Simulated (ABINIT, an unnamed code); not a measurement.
```cif
data_li
_symmetry_space_group_name_H-M 'Im-3m'
_symmetry_Int_Tables_number 229
_cell_length_a 3.3655
_cell_length_b 3.3655
_cell_length_c 3.3655
_cell_angle_alpha 90.000
_cell_angle_beta 90.000
_cell_angle_gamma 90.000
_cell_volume 38.12
loop_
_atom_site_label
_atom_site_type_symbol
_atom_site_symmetry_multiplicity
_atom_site_Wyckoff_symbol
_atom_site_fract_x
_atom_site_fract_y
_atom_site_fract_z
_atom_site_occupancy
Li1 Li 2 a 0.00000 0.00000 0.00000 1
_calc_subject 'Lithium (Im-3m): from the cell to the phonon bands'
_calc_method 'DFT LDA, scalar-relativistic, plane waves, PseudoDojo norm-conserving pseudopotentials'
_calc_program 'ABINIT 10.8.3'
_calc_settings_of_one_run 'cutoff 33 Ha, 16×16×16 k-mesh, nonlocal form spherical harmonics, Gaussian occupations, smearing width 0.01 Ha, tolvrs 1.00e-10, 4×4×4 q-mesh'
_calc_notes 'The program’s warnings: ASR/=0 not allowed with q/=0 => ASR reset to 0 locally 
. The base run prints -0.33 GPa, mostly the error of a finite basis; the relaxation, with a smoothed and higher cutoff, had brought the cell to rest. The imaginary part of the path lies between the solved wavevectors, so it may come from the interpolation. These are harmonic frequencies at zero temperature: anharmonic shifts and linewidths and thermal expansion are left out. In a metal the frequencies hang on the k mesh and the smearing, most of all near Kohn anomalies. A run on a mesh of wavevectors was begun and cut off at its time limit; it is not shown, and nothing is said of wavevectors that it left out.'
_calc_space_group_after_relaxation 'Im-3m'
_calc_volume_per_atom '19.1 Å³'
_calc_q_mesh '4×4×4'
_calc_lowest_mode_on_the_q_mesh_acoustic_ones_at_the_zone_centre_apart '32.9 cm⁻¹'
_calc_imaginary_modes_on_the_q_mesh 'none'
```

Measured cost of this study's runs, whether or not they are used above (LDA, Li, 1 atom), on shared hosts:

| program | run | k-mesh | cutoff | q-mesh | hardware | runs | wall time |
| --- | --- | --- | --- | --- | --- | --- | --- |
| unnamed code | SCF | 8×8×8 | 898 eV | – | 4 threads of Arm Neoverse V2 | 1 | 0.2 s |
| unnamed code | cell relaxation | 14×14×14 | 898 eV | – | 4 threads of Arm Neoverse V2 | 1 | 3 s |
| unnamed code | cell relaxation | 16×16×16 | 898 eV | – | 4 threads of Arm Neoverse V2 | 1 | 1.6 s |

Each time is that of one step. Some steps read the files of earlier runs, which need not all be listed here.

[Host names and launcher messages were left out of these logs when they were recorded.]

[Logs are printed without paths, hosts, clocks, repeated set-up lines and the standing remarks that a program may print on its own settings, such as how far it seeks lower states.]

[Hosts, paths, dates, database ids (printed as entryN), source tags and the programs' standing remarks are cut or masked in the printed files.]
